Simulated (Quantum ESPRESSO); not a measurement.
# Tuning a hybrid functional on InP

Aim: the gap of InP for a series of mixing parameters, and the slope.

Main program and level: Quantum ESPRESSO 7.5; DFT PBE, scalar-relativistic, plane waves, PseudoDojo norm-conserving pseudopotentials, table sr-pbe-0.4.1-standard, in the first sound run; inputs show where later runs differ.

Most raw output is cut from this account.

The database entry behind the starting cell differs from later determinations by our own check (0.1 to 0.3 % short, probably kX units), so it need not match the best structure at ambient conditions.

## (1) Starting point

The structure is cubic, space group F-43m (No. 216). Conventional cell: a = 5.861 Å, b = 5.861 Å, c = 5.861 Å, α = 90.00°, β = 90.00°, γ = 90.00°. Nearest to In lie 4 P at 2.54 Å. Nearest to P lie 4 In at 2.54 Å. Farther neighbours are not listed.

## (2) Ground state

The semilocal ground state, on a finer mesh, as the point of departure.

Contents of scf.in:

```
&CONTROL
  calculation = 'scf'
  prefix      = 'x'
  outdir      = './tmp'
  pseudo_dir  = './pseudo'
  tprnfor     = .true.
  tstress     = .true.
/
&SYSTEM
  ibrav       = 0
  nat         = 2
  ntyp        = 2
  ecutwfc     = 70.0
  occupations = 'fixed'
  nbnd        = 11
/
&ELECTRONS
  conv_thr         = 1.0d-12
  mixing_beta      = 0.7
  electron_maxstep = 100
/
ATOMIC_SPECIES
 In    114.8180  In.upf
 P      30.9738  P.upf
CELL_PARAMETERS angstrom
     0.000000000    2.930500000    2.930500000
     2.930500000    0.000000000    2.930500000
     2.930500000    2.930500000    0.000000000
ATOMIC_POSITIONS crystal
 In     0.000000000   0.000000000   0.000000000
 P      0.750000000   0.750000000   0.750000000
K_POINTS automatic
 8 8 8 0 0 0
```

The run is started by

```sh
$ OMP_NUM_THREADS=1 mpirun -n 4 pw.x -nk 4 -in scf.in > scf.out
```

The job ended after 8.2 s (4 MPI ranks of Arm Neoverse V2, shared host; peak memory 0.08 GiB).

Numbers from this step:

* free energy: -1997.1452 eV
* energy per atom: -998.5726 eV
* volume per atom: 25.17 Å³
* pressure: 3.403 GPa
* gap on the ground-state mesh: 0.7113 eV

At this level the gap is 0.71 eV on the k-mesh of the self-consistent run, which can miss the band edges.

## (3) Hybrid run, α = 0.01

A share α of the semilocal exchange (in the screened form, of its short-range part) is replaced by exact exchange; cell, mesh and files are the same in all hybrid runs, which are listed by α.

This step: DFT HSE-type hybrid, scalar-relativistic, plane waves, PseudoDojo norm-conserving pseudopotentials, table sr-pbe-0.4.1-standard (Quantum ESPRESSO 7.5).

Contents of scf.in:

```
&CONTROL
  calculation = 'scf'
  prefix      = 'x'
  outdir      = './tmp'
  pseudo_dir  = './pseudo'
  tprnfor     = .false.
  tstress     = .false.
/
&SYSTEM
  ibrav        = 0
  nat          = 2
  ntyp         = 2
  ecutwfc      = 70.0
  input_dft    = 'hse'
  occupations  = 'fixed'
  nbnd         = 11
  nqx1         = 3
  nqx2         = 3
  nqx3         = 3
  ecutfock     = 105
  exx_fraction = 0.01
/
&ELECTRONS
  conv_thr         = 1.0d-08
  mixing_beta      = 0.7
  electron_maxstep = 100
/
ATOMIC_SPECIES
 In    114.8180  In.upf
 P      30.9738  P.upf
CELL_PARAMETERS angstrom
     0.000000000    2.930500000    2.930500000
     2.930500000    0.000000000    2.930500000
     2.930500000    2.930500000    0.000000000
ATOMIC_POSITIONS crystal
 In     0.000000000   0.000000000   0.000000000
 P      0.750000000   0.750000000   0.750000000
K_POINTS automatic
 6 6 6 0 0 0
```

The job ended after 18 s (4 MPI ranks; peak memory 0.56 GiB; 70 s of CPU time).

This step gave:

- free energy: -1993.6118 eV
- energy per atom: -996.8059 eV
- gap on the mesh of this run: 0.7363 eV

At α = 0.01 the gap is 0.736 eV.

## (4) Hybrid run, α = 0.05

Against step 3, at the same geometry, the exact exchange changes.

Edit scf.in of step 3 so:

```diff
@@ -20,3 +20,3 @@
   ecutfock     = 105
-  exx_fraction = 0.01
+  exx_fraction = 0.05
 /
```

It took 23 s on 4 MPI ranks; peak memory 0.56 GiB; 92 s of CPU time.

At α = 0.05 the gap is 0.846 eV, +110 meV from α = 0.01.

## (5) Hybrid run, α = 0.1

Against step 4, at the same geometry, the exact exchange changes.

Edit scf.in of step 4 so:

```diff
@@ -20,3 +20,3 @@
   ecutfock     = 105
-  exx_fraction = 0.05
+  exx_fraction = 0.1
 /
```

It took 24 s on 4 MPI ranks; peak memory 0.56 GiB.

At α = 0.1 the gap is 0.986 eV, +140 meV from α = 0.05.

## (6) Hybrid run, α = 0.15

Against step 5, at the same geometry, the exact exchange changes.

Edit scf.in of step 5 so:

```diff
@@ -20,3 +20,3 @@
   ecutfock     = 105
-  exx_fraction = 0.1
+  exx_fraction = 0.15
 /
```

It took 29 s on 4 MPI ranks; peak memory 0.56 GiB.

At α = 0.15 the gap is 1.130 eV, +144 meV from α = 0.1.

## (7) Hybrid run, α = 0.2

Against step 6, at the same geometry, the exact exchange changes.

Edit scf.in of step 6 so:

```diff
@@ -20,3 +20,3 @@
   ecutfock     = 105
-  exx_fraction = 0.15
+  exx_fraction = 0.2
 /
```

Wall time 29 s (4 MPI ranks); peak memory 0.56 GiB.

At α = 0.2 the gap is 1.277 eV, +147 meV from α = 0.15.

## (8) Hybrid run, α = 0.25

The geometry of step 7 again, with the exact exchange changed.

Edit scf.in of step 7 so:

```diff
@@ -20,3 +20,3 @@
   ecutfock     = 105
-  exx_fraction = 0.2
+  exx_fraction = 0.25
 /
```

Wall time 34 s (4 MPI ranks); peak memory 0.56 GiB; 2.3 min of CPU time.

At α = 0.25 the gap is 1.427 eV, +150 meV from α = 0.2.

## (9) Hybrid run, α = 0.3

The geometry of step 8 again, with the exact exchange changed.

Edit scf.in of step 8 so:

```diff
@@ -20,3 +20,3 @@
   ecutfock     = 105
-  exx_fraction = 0.25
+  exx_fraction = 0.3
 /
```

Run time: 35 s. Hardware: 4 MPI ranks; peak memory 0.56 GiB.

At α = 0.3 the gap is 1.580 eV, +153 meV from α = 0.25.

## (10) Hybrid run, α = 0.35

Against step 9, at the same geometry, the exact exchange changes.

Edit scf.in of step 9 so:

```diff
@@ -20,3 +20,3 @@
   ecutfock     = 105
-  exx_fraction = 0.3
+  exx_fraction = 0.35
 /
```

Wall time 39 s (4 MPI ranks); peak memory 0.56 GiB.

At α = 0.35 the gap is 1.736 eV, +156 meV from α = 0.3.

## (11) Hybrid run, α = 0.4

The geometry of step 10 again, with the exact exchange changed.

Edit scf.in of step 10 so:

```diff
@@ -20,3 +20,3 @@
   ecutfock     = 105
-  exx_fraction = 0.35
+  exx_fraction = 0.4
 /
```

Wall time 39 s (4 MPI ranks); peak memory 0.56 GiB.

At α = 0.4 the gap is 1.894 eV, +159 meV from α = 0.35.

## (12) Hybrid run, α = 0.45

Against step 11, at the same geometry, the exact exchange changes.

Edit scf.in of step 11 so:

```diff
@@ -20,3 +20,3 @@
   ecutfock     = 105
-  exx_fraction = 0.4
+  exx_fraction = 0.45
 /
```

The job ended after 47 s (4 MPI ranks; peak memory 0.56 GiB; 3.1 min of CPU time).

At α = 0.45 the gap is 2.056 eV, +161 meV from α = 0.4.

## (13) Results

| Item | Value |
| --- | --- |
| α = 0.01 | gap 0.736 eV |
| α = 0.05 | gap 0.846 eV |
| α = 0.1 | gap 0.986 eV |
| α = 0.15 | gap 1.130 eV |
| α = 0.2 | gap 1.277 eV |
| α = 0.25 | gap 1.427 eV |
| α = 0.3 | gap 1.580 eV |
| α = 0.35 | gap 1.736 eV |
| α = 0.4 | gap 1.894 eV |
| α = 0.45 | gap 2.056 eV |

The gap grows almost linearly with the share α of exact exchange: E_g = 0.69 eV + 3.00 eV · α, with a largest miss of 17 meV. The exchange is screened beyond 1/ω with ω = 0.106 per bohr, so only its short-range part is mixed in. The gap is read on the 6×6×6 mesh, with exchange summed on 3×3×3 points; an extremum off the mesh would lower it, and a coarse exchange sum shifts gap and slope. Total energies of these runs are not comparable with the semilocal one. The pseudopotentials and their core corrections were made with PBE. Spin–orbit coupling is left out.

[Launcher and loader lines and one remark on files are left out of these logs.]

[Logs are printed without paths, hosts, clocks, repeated set-up lines and the standing remarks that a program may print on its own settings, such as how far it seeks lower states.]

[Hosts, paths, dates, database ids (printed as entryN), source tags and the programs' standing remarks are cut or masked in the printed files.]
